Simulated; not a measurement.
**Ti3AlN (Pm-3m): from the cell to its phonons**

Aim: the vibrations of Ti3AlN (Pm-3m), their spectra, and whether the structure is stable.

Calculated with an electronic-structure code; DFT PBEsol, scalar-relativistic, plane waves, PAW; PAW set soft_1.

## 1. The structure

It takes space group Pm-3m (No. 221, cubic). Conventional cell: a = 4.117 Å, b = 4.117 Å, c = 4.117 Å, α = 90.00°, β = 90.00°, γ = 90.00°. Nearest to Ti lie 2 N at 2.06 Å. Al has 12 Ti at 2.91 Å nearest. Nearest to N lie 6 Ti at 2.06 Å. Farther neighbours and most contacts between anions are not listed.

## 2. Relaxation

The cell and atoms are relaxed, since residual forces and stress would shift the frequencies.

Contents of input.yaml:

```yaml
crystal:
  lattice:
    - [4.1170085867, 0.0, 0.0]
    - [0.0, 4.1170085867, 0.0]
    - [0.0, 0.0, 4.1170085867]
  atoms:
    - { symbol: Ti, position: [0.5, 0.0, 0.5] }
    - { symbol: Ti, position: [0.5, 0.5, 0.0] }
    - { symbol: Ti, position: [0.0, 0.5, 0.5] }
    - { symbol: Al, position: [0.0, 0.0, 0.0] }
    - { symbol: "N", position: [0.5, 0.5, 0.5] }
kpoints:
  mp_grid: { grid: [10, 10, 10] }
hamiltonian:
  xc: pbesol
  pseudopotentials: { kind: paw, paw: { folder: soft_1 }, xc_functional: pbe }
scf:
  occupations: { method: gaussian, width: 0.1 }
output:
  forces: true
  stress: true
  eigenvalues: true
  write_density: true
  write_potential: true
  elf: true
  volumetric_format: npy
relax:
  adjacent_minimum: "off"
  f_tol: 0.005
  max_steps: 80
  cell: { stress_tol: 0.05 }
```

Started as:

```console
$ dft run input.yaml --threads 4 --pin off --max-ram 10240MiB --backend cpu --events-out ev --progress --plain --runs-dir out
```

Numbers of over 12 decimals in the logs are rounded to 6 here.

Log:

```text
Engine: dft, aarch64-unknown-linux-gnu
Pseudopotentials: kind: paw
Pseudopotential: Ti, paw, valence charge 12, recommended cutoff 420 eV (normal), soft_1/Ti.paw
Pseudopotential: Al, paw, valence charge 3, recommended cutoff 420 eV (normal), soft_1/Al.paw
Pseudopotential: N, paw, valence charge 5, recommended cutoff 420 eV (normal), soft_1/N.paw
Functional definition: PBEsol
  exchange = pbesol_x
  correlation = pbesol_c
Crystal: 5 atoms, lattice volume = 69.782 Å³
Basis set: ecut = 420 eV, 1357 PW (Γ), exchange–correlation on 60×60×60 points (8 copies of the dense FFT grid, shifted against one another)
Bands: 27, of which v1, the nominal top of the filled ones, is band 22 counted from 1 (21 counted from 0)
Symmetry: 48 space group operations
Space group: Pm-3m (ITA 221), of the structure as read, at distance tolerance 4.1e-5 Å
k-points: 56 of 1000
Non-local potential: Ti, projectors of the file, l = 0: 3, l = 1: 2, l = 2: 3, l = 3: 1
Non-local potential: Al, projectors of the file, l = 0: 2, l = 1: 2, l = 2: 1
Non-local potential: N, projectors of the file, l = 0: 2, l = 1: 2, l = 2: 1
PAW form: soft (Blöchl's): semilocal exchange-correlation on the pseudo side does not see the compensation charge
PAW frozen core: Ti, regenerated for the run's functional, and the local potential with it (the file was generated under x = pbe(κ = 0.804, μ = 0.219515), c = pbe(β = 0.066725))
PAW frozen core: Al, regenerated for the run's functional, and the local potential with it (the file was generated under x = pbe(κ = 0.804, μ = 0.219515), c = pbe(β = 0.066725))
PAW frozen core: N, regenerated for the run's functional, and the local potential with it (the file was generated under x = pbe(κ = 0.804, μ = 0.219515), c = pbe(β = 0.066725))
PAW one-centre angular grid: Ti, 590 points (default); XC on 64 Gauss nodes
PAW one-centre angular grid: Al, 110 points (default); XC on 64 Gauss nodes
PAW one-centre angular grid: N, 110 points (default); XC on 64 Gauss nodes
Initial density: superposition of atomic densities (chi_scale 0.1, normalization cell, long waves kept (reshape's long-wave potential 0.01 eV rms))
Initial wavefunctions: pseudopotential atomic-orbital guess
Functional: x = pbesol(κ = 0.804, μ = 0.123457), c = pbesol(β = 0.046)
SCF iter   1: F=—  HF=-8330.222251 eV  |F-HF|=—  |Δ(HF+E_count)|=         —  Δρ=3.76e-2  dr2=9.89e-1  ethr=3.10e-3  ⟨swp⟩=4.8  Hψ=5534  notcnv=0
preconditioner: auto → Kerker (q_TF=auto, 2.526 Å⁻¹)  [metal: Δε(μ)=0.020 eV  Ē_g=5.782 eV  σ=0.100 eV  W_gap=0.11  n_scr=18 (ndim 8)  ℏωp=19.9 eV  f_vac=0.000  D(μ)=3.43/eV (n_scr^D=26)]
SCF iter   2: F=—  HF=-8329.997451 eV  |F-HF|=—  |Δ(HF+E_count)|=   2.25e-1  Δρ=1.70e-2  dr2=1.81e-1  ethr=2.25e-3  ⟨swp⟩=2.1  Hψ=2393  notcnv=0  defer=9
SCF iter   3: F=—  HF=-8329.938959 eV  |F-HF|=—  |Δ(HF+E_count)|=   5.85e-2  Δρ=5.43e-3  dr2=2.48e-2  ethr=4.12e-4  ⟨swp⟩=2.0  Hψ=1999  notcnv=0  defer=9
SCF iter   4: F=—  HF=-8329.930154 eV  |F-HF|=—  |Δ(HF+E_count)|=   8.80e-3  Δρ=1.45e-3  dr2=1.90e-3  ethr=5.63e-5  ⟨swp⟩=2.0  Hψ=2130  notcnv=0  defer=9
SCF iter   5: F=—  HF=-8329.929429 eV  |F-HF|=—  |Δ(HF+E_count)|=   7.26e-4  Δρ=3.68e-4  dr2=1.02e-4  ethr=4.31e-6  ⟨swp⟩=2.0  Hψ=1954  notcnv=0  defer=9
SCF iter   6: F=—  HF=-8329.929392 eV  |F-HF|=—  |Δ(HF+E_count)|=   3.73e-5  Δρ=9.57e-5  dr2=4.79e-6  ethr=2.33e-7  ⟨swp⟩=2.0  Hψ=2068  notcnv=0  defer=9
SCF iter   7: F=—  HF=-8329.929304 eV  |F-HF|=—  |Δ(HF+E_count)|=   8.71e-5  Δρ=1.62e-5  dr2=2.00e-7  ethr=1.09e-8  ⟨swp⟩=2.5  Hψ=2753  notcnv=0  defer=9
SCF iter   8: F=-8329.929304 eV  HF=-8329.929304 eV  |F-HF|=1.05e-8  |Δ(HF+E_count)|=   4.25e-8  Δρ=3.56e-6  dr2=1.33e-8  ethr=2.27e-10  ⟨swp⟩=8.2  Hψ=8352  notcnv=0
SCF 1 converged in 8 iterations: F = -8329.929304 eV  dr2 = 1.33e-8
  greatest PAW one-centre occupation: 0.998 electrons in one spin orbital (limit 2), on the Ti atom at site 2 (counted from 0), in its partial waves of l = 0
relax step   1: F+E_penalty+E_count = -8329.92930444 eV  Δ(F+E_penalty+E_count) = +0.000e0 eV  max|allowed force component| = 1.798e-28 eV/Å  Δτ_max = 0.0000 Å  P = -3.827 GPa  Ω = 69.782 Å³  (8 SCF iters, dr2 threshold 1.00e-7 eV, accepted)
Crystal: 5 atoms, lattice volume = 68.037 Å³
Initial density: handed on by an earlier stage of this run
Initial wavefunctions: those handed on with the density
iter 1 solved again at ethr=1.86e-5 eV; its pass at ethr=3.10e-3 eV (dr2=8.17e-3 eV) is discarded
SCF iter   1: F=—  HF=-8329.951333 eV  |F-HF|=—  |Δ(HF+E_count)|=         —  Δρ=3.13e-3  dr2=8.40e-3  ethr=1.86e-5  ⟨swp⟩=1.0  Hψ=8651  notcnv=0
preconditioner: auto → Kerker (q_TF=auto, 2.537 Å⁻¹)  [metal: Δε(μ)=0.009 eV  Ē_g=5.608 eV  σ=0.100 eV  W_gap=0.05  n_scr=18 (ndim 8)  ℏωp=20.1 eV  f_vac=0.000  D(μ)=3.83/eV (n_scr^D=32)]
SCF iter   2: F=—  HF=-8329.949710 eV  |F-HF|=—  |Δ(HF+E_count)|=   1.62e-3  Δρ=6.68e-4  dr2=5.25e-4  ethr=1.86e-5  ⟨swp⟩=2.0  Hψ=1887  notcnv=0
SCF iter   3: F=—  HF=-8329.949673 eV  |F-HF|=—  |Δ(HF+E_count)|=   3.74e-5  Δρ=3.30e-4  dr2=1.16e-4  ethr=1.19e-6  ⟨swp⟩=2.0  Hψ=1842  notcnv=0
SCF iter   4: F=—  HF=-8329.949583 eV  |F-HF|=—  |Δ(HF+E_count)|=   8.99e-5  Δρ=5.94e-5  dr2=5.80e-6  ethr=2.63e-7  ⟨swp⟩=2.0  Hψ=1982  notcnv=0
iter 5 did not close the SCF: its close was put off for the readings that it lacked (scf_convergence_deferred on its scf_iter line)
SCF iter   5: F=-8329.949581 eV  HF=-8329.949581 eV  |F-HF|=2.13e-7  |Δ(HF+E_count)|=   1.72e-6  Δρ=2.46e-5  dr2=3.02e-7  ethr=1.32e-8  ⟨swp⟩=2.0  Hψ=2005  notcnv=0
SCF iter   6: F=-8329.949581 eV  HF=-8329.949581 eV  |F-HF|=3.84e-9  |Δ(HF+E_count)|=   8.30e-8  Δρ=3.24e-6  dr2=7.23e-9  ethr=6.86e-10  ⟨swp⟩=5.4  Hψ=9011  notcnv=0
SCF 2 converged in 6 iterations: F = -8329.949581 eV  dr2 = 7.23e-9
relax step   2: F+E_penalty+E_count = -8329.94958103 eV  Δ(F+E_penalty+E_count) = -2.028e-2 eV  max|allowed force component| = 1.348e-29 eV/Å  Δτ_max = 0.0000 Å  P = +0.421 GPa  Ω = 68.037 Å³  energy of the carried Pulay correction = +1.226e-3 eV  (6 SCF iters, dr2 threshold 5.00e-7 eV, accepted)
Crystal: 5 atoms, lattice volume = 68.206 Å³
iter 1 solved again at ethr=1.88e-7 eV; its pass at ethr=3.10e-3 eV (dr2=8.28e-5 eV) is discarded
SCF iter   1: F=—  HF=-8329.949759 eV  |F-HF|=—  |Δ(HF+E_count)|=         —  Δρ=3.14e-4  dr2=8.50e-5  ethr=1.88e-7  ⟨swp⟩=2.6  Hψ=8166  notcnv=0
preconditioner: auto → Kerker (q_TF=auto, 2.536 Å⁻¹)  [metal: Δε(μ)=0.023 eV  Ē_g=5.566 eV  σ=0.100 eV  W_gap=0.13  n_scr=18 (ndim 8)  ℏωp=20.1 eV  f_vac=0.000  D(μ)=3.87/eV (n_scr^D=32)]
SCF iter   2: F=—  HF=-8329.949675 eV  |F-HF|=—  |Δ(HF+E_count)|=   8.34e-5  Δρ=6.82e-5  dr2=5.47e-6  ethr=1.88e-7  ⟨swp⟩=2.0  Hψ=1882  notcnv=0
SCF iter   3: F=—  HF=-8329.949675 eV  |F-HF|=—  |Δ(HF+E_count)|=   4.89e-7  Δρ=3.21e-5  dr2=1.11e-6  ethr=1.24e-8  ⟨swp⟩=2.0  Hψ=1829  notcnv=0
iter 4 did not close the SCF: its close was put off for the readings that it lacked (scf_convergence_deferred on its scf_iter line)
SCF iter   4: F=-8329.949675 eV  HF=-8329.949675 eV  |F-HF|=7.75e-8  |Δ(HF+E_count)|=   2.64e-7  Δρ=7.61e-6  dr2=9.09e-8  ethr=2.53e-9  ⟨swp⟩=2.0  Hψ=1943  notcnv=0
iter 5 did not close the SCF: its close was put off for the readings that it lacked (scf_convergence_deferred on its scf_iter line)
SCF iter   5: F=-8329.949675 eV  HF=-8329.949675 eV  |F-HF|=2.51e-9  |Δ(HF+E_count)|=   2.92e-8  Δρ=3.17e-6  dr2=5.12e-9  ethr=2.07e-10  ⟨swp⟩=2.0  Hψ=1986  notcnv=0
SCF iter   6: F=-8329.949675 eV  HF=-8329.949675 eV  |F-HF|=9.28e-11  |Δ(HF+E_count)|=  6.55e-10  Δρ=5.09e-7  dr2=1.43e-10  ethr=1.16e-11  ⟨swp⟩=3.8  Hψ=7544  notcnv=0
SCF 3 converged in 6 iterations: F = -8329.949675 eV  dr2 = 1.43e-10
  greatest PAW one-centre occupation: 0.998 electrons in one spin orbital (limit 2), on the Ti atom at site 1 (counted from 0), in its partial waves of l = 0
relax step   3: F+E_penalty+E_count = -8329.94967472 eV  Δ(F+E_penalty+E_count) = -9.368e-5 eV  max|allowed force component| = 1.037e-29 eV/Å  Δτ_max = 0.0000 Å  P = -0.015 GPa  Ω = 68.206 Å³  energy of the carried Pulay correction = +1.106e-3 eV  (6 SCF iters, dr2 threshold 4.44e-7 eV, accepted)
Initial wavefunctions: pseudopotential atomic-orbital guess (no wavefunctions were taken with the density)
iter 1 solved again at ethr=7.91e-8 eV; its pass at ethr=3.10e-3 eV (dr2=3.48e-5 eV) is discarded
SCF iter   1: F=—  HF=-8329.948757 eV  |F-HF|=—  |Δ(HF+E_count)|=         —  Δρ=5.08e-5  dr2=2.34e-7  ethr=7.91e-8  ⟨swp⟩=3.0  Hψ=9514  notcnv=0
preconditioner: auto → Kerker (q_TF=auto, 2.536 Å⁻¹)  [metal: Δε(μ)=0.023 eV  Ē_g=5.569 eV  σ=0.100 eV  W_gap=0.13  n_scr=18 (ndim 8)  ℏωp=20.1 eV  f_vac=0.000  D(μ)=3.86/eV (n_scr^D=32)]
SCF iter   2: F=—  HF=-8329.948691 eV  |F-HF|=—  |Δ(HF+E_count)|=   6.66e-5  Δρ=2.77e-5  dr2=7.57e-8  ethr=5.32e-10  ⟨swp⟩=2.0  Hψ=2761  notcnv=0
SCF iter   3: F=—  HF=-8329.948691 eV  |F-HF|=—  |Δ(HF+E_count)|=   9.36e-8  Δρ=4.36e-6  dr2=1.66e-9  ethr=1.72e-10  ⟨swp⟩=2.0  Hψ=1821  notcnv=0
iter 4 did not close the SCF: its close was put off for the readings that it lacked (scf_convergence_deferred on its scf_iter line)
SCF iter   4: F=-8329.948691 eV  HF=-8329.948691 eV  |F-HF|=4.73e-11  |Δ(HF+E_count)|=   1.63e-9  Δρ=4.73e-7  dr2=4.09e-11  ethr=3.77e-12  ⟨swp⟩=2.0  Hψ=2082  notcnv=0
iter 5 did not close the SCF: its close was put off for the readings that it lacked (scf_convergence_deferred on its scf_iter line)
SCF iter   5: F=-8329.948691 eV  HF=-8329.948691 eV  |F-HF|=7.28e-12  |Δ(HF+E_count)|=  5.64e-11  Δρ=1.38e-7  dr2=1.12e-11  ethr=1.00e-12  ⟨swp⟩=1.0  Hψ=1512  notcnv=0
SCF iter   6: F=-8329.948691 eV  HF=-8329.948691 eV  |F-HF|=3.64e-12  |Δ(HF+E_count)|=    0.00e0  Δρ=2.68e-8  dr2=6.75e-13  ethr=1.00e-12  ⟨swp⟩=3.9  Hψ=5843  notcnv=0
SCF 4 converged in 6 iterations: F = -8329.948691 eV  dr2 = 6.75e-13
  greatest PAW one-centre occupation: 0.998 electrons in one spin orbital (limit 2), on the Ti atom at site 0 (counted from 0), in its partial waves of l = 0
relax step   4: F+E_penalty+E_count = -8329.94869080 eV  Δ(F+E_penalty+E_count) = +9.839e-4 eV  max|allowed force component| = 8.802e-30 eV/Å  Δτ_max = 0.0000 Å  P = -0.034 GPa  Ω = 68.206 Å³  stress off target by 3.38e-2 GPa  SCF on the basis re-selected at this cell (its energy is not comparable with the rows above)  (6 SCF iters)
basis re-selected at this cell: Δ(F+E_penalty+E_count) = +9.839e-4 eV, ΔP = -0.019 GPa vs the last step (what re-selecting the basis moved, of the pressure what is left beyond the Pulay correction that the steps carried, after the strain that the cell walked since its last selection, with what the two solves' SCF thresholds leave and, on support functions, any second-order correction that the steps lacked; it is no m [...]
SCF converged after 6 iterations
Free energy (F): -8329.948691 eV
Harris-Foulkes:  -8329.948691 eV  (|F-HF|=3.64e-12)
Internal energy: -8329.929368 eV  (E = F + TS)
E sigma→0 (E₀):  -8329.939029 eV
Entropy (-TS):   -0.019323 eV (-3.865 meV/atom)
Fermi energy:    13.373922 eV
--- Per-component energies (eV) ---
  E_band       = -440.849538
  E_kinetic    = 998.466434
  E_local      = -3300.734404  (includes V_loc(G=0)·N_el)
  E_nonlocal   = 232.423250
  E_hartree    = 1357.870633
  E_xc         = -444.610650
  E_vxc        = -542.779679  (∫ρ·V_xc dr)
  E_paw        = -3632.037410  (= ΣΔE_a)
  E_vpaw       = -543.966992  (= ΣTr[D̂ρ^β])
  E_aug_tail   = 0.000608  (compensation charges beyond the density's cutoff)
  E_ewald      = -3541.773220
  E_core_change = 0.465391  (= ΣΔE_core)
  E_smearing   = -0.019323  (= −TS)
  E_closure    = -0.000000  (closes the sum)
  Σ components = -8329.948691   (vs F -8329.948691, Δ=0.00e0)
--- Forces (eV/Å), atoms counted from 1 ---
  atom   1  Ti    -0.00000000     0.00000000     0.00000000
  atom   2  Ti     0.00000000     0.00000000     0.00000000
  atom   3  Ti     0.00000000    -0.00000000    -0.00000000
  atom   4  Al    -0.00000000    -0.00000000    -0.00000000
  atom   5  N      0.00000000     0.00000000     0.00000000
  max |Σ_I F_I| component: 2.70e-29 eV/Å
--- Stress (GPa, compression-positive) ---
       -0.033821       0.000000      -0.000000
        0.000000      -0.033821      -0.000000
       -0.000000      -0.000000      -0.033821
  P = ⅓ Tr σ = -0.0338 GPa (-0.338 kbar)
--- Band table (eV; the first three rows and the last of 56) ---
  k-point 0: bands = [... 18 lower, 11.2235, 11.4889, 11.4889, 11.4889, 14.6486, 14.6486, 14.6486, 15.0305, ... 1 higher]
  k-point 1: bands = [... 18 lower, 11.3148, 11.5241, 11.5241, 11.5269, 14.4308, 14.4308, 14.5225, 14.5850, ... 1 higher]
  k-point 2: bands = [... 18 lower, 11.5757, 11.5775, 11.5775, 11.6337, 14.0442, 14.3123, 14.3123, 14.4118, ... 1 higher]
  k-point 55: bands = [... 18 lower, 11.6665, 11.6665, 12.9606, 12.9606, 12.9606, 13.6367, 13.6367, 13.6367, ... 1 higher]
--- Relaxed structure (3 steps of the walk, 3 accepted, 1 SCFs on fresh bases) ---
  F+E_penalty+E_count = -8329.94869080 eV   max|allowed force component| = 8.802e-30 eV/Å   (the final SCF, on the basis selected at the relaxed cell)
  cell:  # Å, volume = 68.2064 Å³
    - [4.085780, 0, 0]
    - [0, 4.085780, 0.0]
    - [0, 0.0, 4.085780]
  atoms:
    - { symbol: Ti, position: [0.5, 0, 0.5] }
    - { symbol: Ti, position: [0.5, 0.5, 0] }
    - { symbol: Ti, position: [0, 0.5, 0.5] }
    - { symbol: Al, position: [0, 0, 0] }
    - { symbol: N, position: [0.5, 0.5, 0.5] }
```

Run time: 7.9 s. Hardware: 4 threads of Arm Neoverse V1, shared host; peak memory 0.44 GiB; 30 s of CPU time.

Step by step:

```tsv
step	energy less that of the first step (eV)	largest force component (eV/Å)	pressure (GPa)	volume (Å³)
1	0.0000	0.0000	-3.83	69.78
2	-0.0203	0.0000	0.42	68.04
3	-0.0204	0.0000	-0.02	68.21
4*	-0.0194	0.0000	-0.03	68.21
```

Relaxation steps marked * repeat the geometry before them on a plane-wave basis chosen anew for their cell, so energy and pressure can jump there.

Forces are held to the 48 operations that the run works with; a distortion that breaks them can't arise in this run.

```tsv
conventional cell, symmetrised	before	after	change
a (Å)	4.117	4.086	-0.8 %
b (Å)	4.117	4.086	-0.8 %
c (Å)	4.117	4.086	-0.8 %
volume (Å³/atom)	13.96	13.64	-2.3 %
```

Final coordinates:

```
Ti Al N
1.0
     4.08578    0.00000    0.00000
     0.00000    4.08578    0.00000
     0.00000    0.00000    4.08578
Ti Al N
3 1 1
Cartesian
  2.0429 0.0000 2.0429
  2.0429 2.0429 0.0000
  0.0000 2.0429 2.0429
  0.0000 0.0000 0.0000
  2.0429 2.0429 2.0429
```

Numbers from this step:

- pressure: -0.03382 GPa
- volume per atom: 13.64 Å³
- gap on the k-mesh: 0 eV

ELF in the ac plane at fractional y = 0.500, with atoms of Ti and N within 0.2 Å of it. It is the smooth field of the valence electrons, not physical close to the nuclei.

Values, 14 rows by 14 columns, each cell a mean:
```
0.54 0.49 0.29 0.13 0.33 0.66 0.71 0.68 0.73 0.60 0.19 0.15 0.38 0.51
0.39 0.38 0.29 0.15 0.19 0.46 0.66 0.68 0.61 0.39 0.13 0.18 0.34 0.38
0.14 0.16 0.19 0.18 0.13 0.15 0.23 0.26 0.20 0.14 0.15 0.19 0.18 0.15
0.22 0.17 0.12 0.16 0.26 0.31 0.34 0.35 0.33 0.30 0.22 0.15 0.13 0.19
0.65 0.57 0.25 0.14 0.47 0.71 0.77 0.77 0.77 0.67 0.30 0.14 0.39 0.60
0.72 0.73 0.45 0.16 0.54 0.78 0.65 0.55 0.73 0.77 0.33 0.20 0.61 0.73
0.61 0.71 0.54 0.19 0.57 0.76 0.34 0.13 0.55 0.77 0.35 0.26 0.68 0.68
0.67 0.73 0.51 0.18 0.56 0.78 0.51 0.34 0.65 0.77 0.34 0.23 0.66 0.71
0.69 0.64 0.31 0.14 0.49 0.74 0.78 0.76 0.78 0.71 0.31 0.15 0.46 0.66
0.38 0.30 0.14 0.15 0.35 0.49 0.56 0.57 0.54 0.47 0.26 0.13 0.19 0.33
0.12 0.13 0.17 0.18 0.15 0.14 0.18 0.19 0.16 0.14 0.16 0.18 0.15 0.13
0.28 0.29 0.26 0.17 0.14 0.31 0.51 0.54 0.45 0.25 0.12 0.19 0.29 0.29
0.51 0.47 0.29 0.13 0.30 0.64 0.73 0.71 0.73 0.57 0.17 0.16 0.38 0.49
0.58 0.51 0.28 0.12 0.38 0.69 0.67 0.61 0.72 0.65 0.22 0.14 0.39 0.54
```
Columns run along a (4.1 Å), rows up along c (4.1 Å). Atoms in or near the plane, at fractional coordinates: Ti at (0.50, 0.00), Ti at (0.00, 0.50), N at (0.50, 0.50).

Valence density in the ac plane at fractional y = 0.500, with atoms of Ti and N within 0.2 Å of it. It is the smooth field of the valence electrons, not physical close to the nuclei.

Values in e/Å³, 14 rows by 14 columns, each cell a mean:
```
 0  0  0  0  1  3  8  9  6  2  0  0  0  0
 0  0  0  0  0  1  4  5  3  1  0  0  0  0
 0  0  0  0  0  0  1  1  1  0  0  0  0  0
 0  0  0  0  0  0  1  1  1  0  0  0  0  0
 3  2  1  0  0  1  1  2  1  1  0  0  1  2
 8  5  2  1  1  1  3  3  2  1  1  1  3  6
11  8  3  1  1  2  3  3  3  2  1  1  5  9
10  7  2  1  1  2  3  3  3  1  1  1  4  8
 4  3  1  0  1  1  2  2  1  1  0  0  1  3
 1  1  0  0  0  1  1  1  1  0  0  0  0  1
 0  0  0  0  0  0  1  1  1  0  0  0  0  0
 0  0  0  0  0  1  2  3  2  1  0  0  0  0
 0  0  0  0  1  3  7  8  5  2  0  0  0  0
 0  0  0  0  1  4 10 11  8  3  0  0  0  0
```
Columns run along a (4.1 Å), rows up along c (4.1 Å). Atoms in or near the plane, at fractional coordinates: Ti at (0.50, 0.00), Ti at (0.00, 0.50), N at (0.50, 0.50).

Electrostatic potential energy in the ac plane at fractional y = 0.500, with atoms of Ti and N within 0.2 Å of it. With pseudopotentials it is smooth inside the atoms' cores, unlike the true potential.

Values in eV, 14 rows by 14 columns, each cell a mean:
```
 16  15  13   9  -8 -23 -29 -29 -28 -20   1  11  15  15
 15  15  13  11   0 -14 -24 -26 -22 -11   6  12  14  15
 10  11  12  12   9   2  -6  -9  -3   4  10  12  12  11
 -2   2   8  11  11  10   7   6   8  10  12  10   6   1
-22 -18  -5   7  11   8  -5  -9   0   9  10   4 -11 -20
-29 -27 -15   1   8  -5 -25 -27 -19   0   8  -3 -22 -28
-29 -29 -21  -4   5 -15 -30 -30 -27  -9   6  -9 -26 -29
-29 -29 -19  -2   6 -10 -29 -30 -25  -5   7  -6 -24 -29
-25 -21  -8   5  11   5 -10 -15  -5   8  10   2 -14 -23
-11  -6   4  10  12  11   6   5   8  11  11   9   0  -8
  9  10  11  12  10   5  -2  -4   1   7  11  12  11   9
 13  13  13  11   4  -8 -19 -21 -16  -5   8  12  13  13
 16  15  13  10  -6 -21 -29 -29 -27 -18   2  11  15  15
 16  16  13   9 -11 -25 -29 -29 -29 -22  -2  10  15  16
```
Columns run along a (4.1 Å; values clipped at the 3rd and 97th percentile), rows up along c (4.1 Å). Atoms in or near the plane, at fractional coordinates: Ti at (0.50, 0.00), Ti at (0.00, 0.50), N at (0.50, 0.50).

In this step the volume went from 13.96 to 13.64 Å³/atom.

## 3. Relaxing to small forces for the phonons

Phonons need a cell at rest on their own settings, so the relaxation is repeated with tight tolerances on forces and stress, using the mesh and the filling of the phonon run that follows.

Contents of input.yaml:

```yaml
crystal:
  lattice:
    - [4.0857800491, 0.0, 0.0]
    - [0.0, 4.0857800491, 0.0]
    - [0.0, 0.0, 4.0857800491]
  atoms:
    - { symbol: Ti, position: [0.5, 0.0, 0.5] }
    - { symbol: Ti, position: [0.5, 0.5, 0.0] }
    - { symbol: Ti, position: [0.0, 0.5, 0.5] }
    - { symbol: Al, position: [0.0, 0.0, 0.0] }
    - { symbol: "N", position: [0.5, 0.5, 0.5] }
kpoints:
  mp_grid: { grid: [12, 12, 12] }
hamiltonian:
  xc: pbesol
  pseudopotentials: { kind: paw, paw: { folder: soft_1 }, xc_functional: pbe }
scf:
  occupations: { method: methfessel_paxton, width: 0.2 }
output:
  forces: true
  stress: true
  eigenvalues: true
relax:
  adjacent_minimum: "off"
  f_tol: 0.001
  max_steps: 60
  cell: { stress_tol: 0.01 }
```

Log:

```text
[...]
Crystal: 5 atoms, lattice volume = 68.206 Å³
Basis set: ecut = 420 eV, 1357 PW (Γ), exchange–correlation on 60×60×60 points (8 copies of the dense FFT grid, shifted against one another)
Bands: 27, of which v1, the nominal top of the filled ones, is band 22 counted from 1 (21 counted from 0)
Symmetry: 48 space group operations
[...]
k-points: 84 of 1728
[...]
--- Relaxed structure (2 steps of the walk, 2 accepted, 1 SCFs on fresh bases) ---
[...]
cell:  # Å, volume = 68.1729 Å³
    - [4.085112, 0, 0]
    - [0, 4.085112, 0]
    - [0, 0, 4.085112]
  atoms:
    - { symbol: Ti, position: [0.5, 0, 0.5] }
    - { symbol: Ti, position: [0.5, 0.5, 0] }
    - { symbol: Ti, position: [0, 0.5, 0.5] }
    - { symbol: Al, position: [0, 0, 0] }
    - { symbol: N, position: [0.5, 0.5, 0.5] }
[key lines of the parts left out:]
SCF converged after 8 iterations
Free energy (F): -8329.934616 eV
Fermi energy:    13.386559 eV
P = ⅓ Tr σ = 0.0043 GPa (0.043 kbar)
```

Wall time 8.1 s (4 threads); peak memory 0.47 GiB.

Little changed from the start: no atom moved by 0.005 Å and no cell edge by 0.1 %.

Numbers from this step:

```yaml
pressure: 0.004348 GPa
volume_per_atom: 13.63 Å³
```

The forces vanish by symmetry and the pressure is 0.004 GPa, within the tolerances set. The cell now holds 13.63 Å³/atom.

(Part 1 of 2 ends here.)

[Logs are printed without paths, hosts, clocks, repeated set-up lines and the standing remarks that a program may print on its own settings, such as how far it seeks lower states.]

[Hosts, paths, dates, database ids (printed as entryN), source tags and the programs' standing remarks are cut or masked in the printed files.]
